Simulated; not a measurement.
# H_O in Al2O3 (R-3c), charge −1, part 2 of 2

One charge state (−1) of a hydrogen on a lattice site in Al2O3 (R-3c), run in a cell of 80 host atoms with 1 O taken out and 1 H put in.

Plane-wave PAW DFT, PBE; relaxation and single points of a defect supercell at fixed charge in a uniform background.

So far: The structure; Geometry, PBE.

### Step 3. Single point on the relaxed structure

Level of this step: plane-wave PAW DFT, PBE; single point of a charged defect supercell on the structure relaxed with PBE; PAW set soft_1.

This run also reports how far each state near the gap is spread.

The input, qm1.point/input.yaml:

```yaml
crystal:
  checkpoint: "../qm1.relax_smeared.run"
  host: checkpoint
total_charge: -1
basis:
  ecutwfc: 420
  xc_grid: 2
hamiltonian:
  xc: pbe
  pseudopotentials: { kind: paw, paw: { folder: soft_1 } }
kpoints:
  mp_grid: { grid: [1, 1, 1] }
scf:
  occupations: { method: fermi_dirac, width: 0.01 }
  max_iter: 60
output:
  forces: true
  eigenvalues: true
  charged_corrections:
    epsilon: [3.29, 3.29, 3.26]
    static_epsilon: [9.66, 9.66, 11.75]
    defect_position: [0.625, 0.278075, 0.471925]
  eigenstates: { localisation: true }
  populations: true
  band_densities: [{ bands: [v1, v1] }, { bands: [c1, c1] }]
  write_density: true
  write_potential: true
  volumetric_format: npy
checkpoint:
  read: "../qm1.relax_smeared.run"
  write: "../qm1.point.run"
  compress: false
  write_wavefunctions: false
  write_every: 100000
```

On the command line:

```bash
$ dft run input.yaml --threads 4 --pin off --max-ram 7536MiB --backend cpu --events-out ev --progress --plain --runs-dir out
```

Numbers of over 12 decimals in the logs are rounded to 6 here.

Output:

```text
[...]
crystal.checkpoint: the structure is that of <dir>, a `relax` run, at its step 13: its result, under pbe at a charge of -1 e; 80 atoms read, 0 with a starting moment; crystal.structure_sha256 for this input is
[...]
Crystal: 80 atoms, lattice volume = 700.532 Å³
Basis set: ecut = 420 eV, 13721 PW (Γ), exchange–correlation on 144×144×144 points (8 copies of the dense FFT grid, shifted against one another)
Bands: 270, of which v1, the nominal top of the filled ones, is band 190 counted from 1 (189 counted from 0)
Symmetry: 1 space group operations
[...]
k-points: 1
[...]
SCF iter   1: F=—  HF=-43987.131239 eV  |F-HF|=—  |Δ(HF+E_count)|=         —  Δρ=1.95e-6  dr2=3.05e-8  ethr=2.53e-11  ⟨swp⟩=4.0  Hψ=636  notcnv=0
[...]
SCF iter   2: F=-43987.131239 eV  HF=-43987.131239 eV  |F-HF|=2.07e-9  |Δ(HF+E_count)|=   4.15e-9  Δρ=1.25e-6  dr2=1.30e-8  ethr=8.03e-12  ⟨swp⟩=7.0  Hψ=1144  notcnv=0
SCF 1 converged in 2 iterations: F = -43987.131239 eV  dr2 = 1.30e-8
[...]
SCF converged after 2 iterations
Free energy (F): -43987.131239 eV
[...]
Internal energy: -43987.131239 eV  (E = F + TS)
E sigma→0 (E₀):  -43987.131239 eV
Fermi energy:    12.744792 eV
[...]
--- Forces (eV/Å), atoms counted from 1 ---
  atom   1  Al    -0.00599145     0.00060359     0.00127844
  atom   2  Al    -0.00329244     0.00339361    -0.00033820
  [... 13 atoms left out ...]
  atom  16  O     -0.00779328    -0.00037175     0.00432018
  [... 24 atoms left out ...]
  atom  41  Al    -0.00066119     0.00355731     0.00185901
  [... 3 atoms left out ...]
  atom  45  O      0.00171522    -0.00311165     0.00318929
  [... 3 atoms left out ...]
  atom  49  H     -0.00372288     0.00481134    -0.00246421
  [... 3 atoms left out ...]
  atom  53  Al     0.00168655    -0.00302314     0.00334950
  atom  54  Al     0.00047554    -0.00321734     0.00219284
  [... 2 atoms left out ...]
  atom  57  O      0.00029342     0.00214004    -0.00201807
  [... 7 atoms left out ...]
  atom  65  O      0.00300254    -0.00795285     0.00223692
  [... 14 atoms left out ...]
  atom  80  O      0.00896346     0.00193794    -0.00537679
  max |Σ_I F_I| component: 1.09e-5 eV/Å
[...]
F Makov-Payne    = n/a  (the rows are of the electrons' constant alone; dft place-levels tells what screens the charge)
[...]
--- Band table (eV) ---
[...]
--- Löwdin populations: 80 sites ---
  site symbol       q [e]
     0     Al      1.7355
     1     Al      2.2022
  [... 13 atoms left out ...]
    15      O      6.7925
  [... 24 atoms left out ...]
    40     Al      1.8343
  [... 3 atoms left out ...]
    44      O      6.7917
  [... 3 atoms left out ...]
    48      H      1.2459
  [... 3 atoms left out ...]
    52     Al      2.0207
    53     Al      1.7788
  [... 2 atoms left out ...]
    56      O      6.7905
  [... 7 atoms left out ...]
    64      O      6.7948
  [... 14 atoms left out ...]
    79      O      6.7940
  spilling = 0.007729 (of n_electrons = 380.000000)
--- Band densities, each state counted as filled ---
  window                                       electrons  max residual (eV)  cut levels
  bands: [v1, v1]                               2.000000            8.8e-10           0
  bands: [c1, c1]                               2.000000             1.6e-5           0
```

It took 8.6 s on 4 threads of Arm Neoverse N1, shared host; peak memory 0.87 GiB.

From eigenstates.tsv, first k-point; energies on the run's zero. The participation number counts the atoms that a state is spread over, of 80; bands count from 0.

```tsv
spin	band	energy (eV)	occupation	participation	largest share on	share
both	184	7.062	2.00	35.7	O37	0.08
both	185	7.105	2.00	36.4	O47	0.08
both	186	7.187	2.00	44.9	O80	0.05
both	187	7.320	2.00	10.4	O18	0.24
both	188	7.349	2.00	22.0	O58	0.13
both	189	12.142	2.00	8.0	Al2	0.24
both	190	13.348	0.00	77.5	Al2	0.02
both	191	14.492	0.00	11.9	H49	0.20
both	192	14.815	0.00	15.6	H49	0.15
both	193	15.668	0.00	64.6	Al12	0.03
both	194	15.762	0.00	64.4	O25	0.03
```

Under PBE at the zone centre alone, the highest filled state is spread over 8 of 80 atoms, and the lowest empty one, 1.21 eV above it, is spread over 77 of 80 atoms.

Löwdin populations of the atoms near the centre, and their excess over far atoms of the same element, which can also hold differences between inequivalent host sites (the log counts sites from 0):

```tsv
atom	distance from the centre (Å)	electrons	excess
H49	0.63	1.246	-
Al2	1.82	2.202	0.466
Al53	1.94	2.021	0.284
Al54	1.97	1.779	0.042
Al41	2.04	1.834	0.098
O80	2.50	6.794	0.000
O16	2.58	6.793	-0.002
O57	2.69	6.790	-0.004
```

Smooth density of the highest filled band in the ac plane at fractional y = 0.278, through the centre, with atoms of Al and O and H within 0.45 Å of it.

Ten steps, logarithmic in the rise over the least value, from '_' (0.00 Å⁻³) to '@' (0.28 Å⁻³), each cell a mean:
```
______....________________________..::..__________________
________....______________________________________________
__________________________________________________________
__________________________________________________________
__________________________________________________________
__________________________________________________________
____________________........______________________________
__________________..::------::..__________________________
__________________..--++++**++==::__....__________________
__________....__..::::++##%%##**==..::----..______....____
__________......::++====##@@@@%%**--::++++==..::::..::..__
__....----__......++##==**@@@@@@%%++::##%%##==..====::::__
__..--==++==__......++====##@@@@@@##--##@@@@##==::==::____
____..::::--..______..::..++##@@@@%%++--%%@@%%##==....____
__________________________::++######**--==######++::______
____________________________..--==++++--..--++++--..______
______________________________....::--::..__::--::..______
______________________________..::..______________________
__________________________________..______________________
______________________________....________________________
________________________________......____________________
____________________________________..____________________
__________________________________________________________
________________________________..::::____________________
```
Columns run along a (10.4 Å), rows up along c (10.4 Å). Atoms in or near the plane, at fractional coordinates: Al at (0.32, 0.33), O at (0.38, 0.03), O at (0.12, 0.47), Al at (0.33, 0.82), O at (0.12, 0.97), Al at (0.84, 0.32), O at (0.87, 0.03), H at (0.69, 0.47), Al at (0.82, 0.83), O at (0.62, 0.97).

Smooth density of the lowest empty band in the ac plane at fractional y = 0.278, through the centre, with atoms of Al and O and H within 0.45 Å of it.

Ten steps, logarithmic in the rise over the least value, from '_' (0.01 × 1e-2 Å⁻³) to '@' (3.48 × 1e-2 Å⁻³), each cell a mean:
```
==::##@@@@++--====::==++----==--==%%@@%%--==++----++==::==
++==--**##**::==++++--::..::====::++%%%%++--++++==::....--
======::--::..==++++++====----==--::--==::--==++++++==----
----====----==++++====++++==--::::--::::--==++++++++++==--
....::--====++++++++====++==--....::--====++****++++++++--
::....::==++++++++++========--......--==++++++****++++++==
==::..::==++++++======------::::..::--==++++++++++++++++++
++==----====++====--..__________..::--++++++++++++++++++++
==++==============::__..--====--....::==++++==----========
------------::::--::__--**####**++--..--====--....::--====
....::......____..::..--**%%@@%%%%**--..--==::::++==::----
__==##**--______::..--::++%%@@@@@@%%**--::==--::**##++..::
..--%%@@##--________::::--**@@@@@@@@##++::==++==::++++::..
::..==%%%%==......::----::--**%%@@%%##++::==****++--::..::
----::::--::::------======::::++####**==..::++**++++++==--
--::--------==++++====++++==::..--====--__::==++++++++++==
::....--====++****++====++==--::..________..--======++++==
--....::==++++++****++++====--::..::::::::::--==++++++++++
==--::::==++++++++++++++====--::..::--====----======++++++
++====--==++++++++==========--::::::--==++====--==========
====++++++++++==----========----------==++==------========
--::--==++++++--..::::--======::::::--==++==::....--==++==
::::==----++++--::****----++==..::::::==++==..--++==--====
--==%%%%**::====::++##**--====..++####----==----**##==--++
```
Columns run along a (10.4 Å), rows up along c (10.4 Å). Atoms in or near the plane, at fractional coordinates: Al at (0.32, 0.33), O at (0.38, 0.03), O at (0.12, 0.47), Al at (0.33, 0.82), O at (0.12, 0.97), Al at (0.84, 0.32), O at (0.87, 0.03), H at (0.69, 0.47), Al at (0.82, 0.83), O at (0.62, 0.97).

Valence density in the ac plane at fractional y = 0.278, through the centre, with atoms of Al and O and H within 0.45 Å of it. It is the smooth field of the valence electrons, not physical close to the nuclei.

Ten steps, logarithmic in the rise over the least value, from '_' (0.0 e/Å³) to '@' (7.6 e/Å³), each cell a mean:
```
::++%%@@@@##==::--++####**==::--**@@@@%%**--::==**##**++--
::--++##%%##++--::--==++++--::::==**%%%%**==::::--==++==::
....::==++++++--::..::----::::..::--++**++==::....::--::::
::::....::::--::::......::::::::::....::----::......::::::
====--::..__............::::--==--::..____..........::::--
==++++--::______....::::::::--==++==--..______..::::::::--
--==++==--..______....::::::::--++++==::..______..::::::::
::::------::..______..........::--====--....______........
..::::::::::::::..................::::::::::::::::........
::------::::::--==--::::::::::......::::::::--==++==::....
--++**++==::--==++**==--::----::::::----::::--++####++--::
--**%%%%##==----++##**++--------::::--++==----==##%%##++--
--++%%@@@@##==--==****++==--------::--++**++----++****++--
::--++##%%##++--::======--::::----::::--++++==----======--
::..::==++++++--::..::--::::::::::::....----==--::::::::::
::::....::::--::..__....::::::::::....____..::::......::::
====--::..__............::::--==--::..______..........::--
==++++==::______....::::::::--++++==::..______....::::::--
--==++++--..______....::::::::==++++==::________..::::::::
::::--==--::..______..........::--====::....______........
..::::::::::::::::..............::::::::::::::::..........
::------::::::--====--::......::----::::::--======--......
--++**++==::::--++****++--::::==++**++--::--==**##**==::::
--**%%%%##==::--==##%%##++--::==##%%%%**--::--**%%%%**==::
```
Columns run along a (10.4 Å), rows up along c (10.4 Å). Atoms in or near the plane, at fractional coordinates: Al at (0.32, 0.33), O at (0.38, 0.03), O at (0.12, 0.47), Al at (0.33, 0.82), O at (0.12, 0.97), Al at (0.84, 0.32), O at (0.87, 0.03), H at (0.69, 0.47), Al at (0.82, 0.83), O at (0.62, 0.97).

From the caveats of place-levels on the PBE run of this state at the zone centre alone, each cut to its opening words:

- charge −1: its only k-point is the zone centre, where a defect's energies can be off by tenths of an eV or more
- charge −1: its displacements don't fall off away from the defect: farther atoms stand 0.027 Å off the host's places

### Step 4. What came out

| Item | Value |
| --- | --- |
| charge | −1 |
| total moment | none, the run has no spin polarisation |
| energy gained in the first finished relaxation of this state as set up | 2.98 eV, from the randomly displaced start |
| largest displacement from the ideal sites | 0.63 Å |
| neighbours of H49 | Al 1.55, Al 1.70, O 2.21, Al 2.37, O 2.38, Al 2.39, O 2.44 Å |
| correction by place-levels, image charge and alignment (PBE) | 0.30 eV |
| move of H49 off its site | 0.63 Å |
| highest filled state at the first k-point | spread over 8 of 80 atoms |
| lowest empty state at the first k-point | 1.21 eV above it, spread over 77 of 80 atoms |

**Reading.** At charge −1 the cell relaxes by 2.98 eV from its start (a figure that depends in part on that start) in its first finished relaxation; after the last one (PBE) atoms stand up to 0.63 Å from the ideal sites; at the first k-point the highest filled state is spread over 8 of 80 atoms and the lowest empty one lies 1.21 eV above it. place-levels (PBE) holds charge −1 at 0 μB, and puts (+1/−1) at 5.65 eV above the valence top, with a gap of 5.85 eV. The energy fell by 2.983 eV from the randomly displaced start; against the sites as typed, H49 ends farthest off, by 0.63 Å, once the mean shift is taken out. H49 ends 0.63 Å from where it was put, so the defect's name tells the start alone. Against a neutral run at the same places, place-levels reads the difference in charge as narrow (1.22 Å where it is widest against the cell, wide from 1.37 Å); the carrier so read can be that of either run. Limits: sampling at the zone centre alone can move energies of charged and open-shell states by tenths of an eV or more in cells of this size; PBE makes the gap too small and tends to spread out bound carriers.

[Logs are printed without paths, hosts, clocks, repeated set-up lines and the standing remarks that a program may print on its own settings, such as how far it seeks lower states.]

[Hosts, paths, dates, database ids (printed as entryN), source tags and the programs' standing remarks are cut or masked in the printed files.]

[A defect's name tells the site on which it was built; relaxed atoms can leave that site.]

[For some hosts the program warned that the k-mesh of the response run may be too coarse for force constants and the static dielectric constant; such warnings are not shown here.]
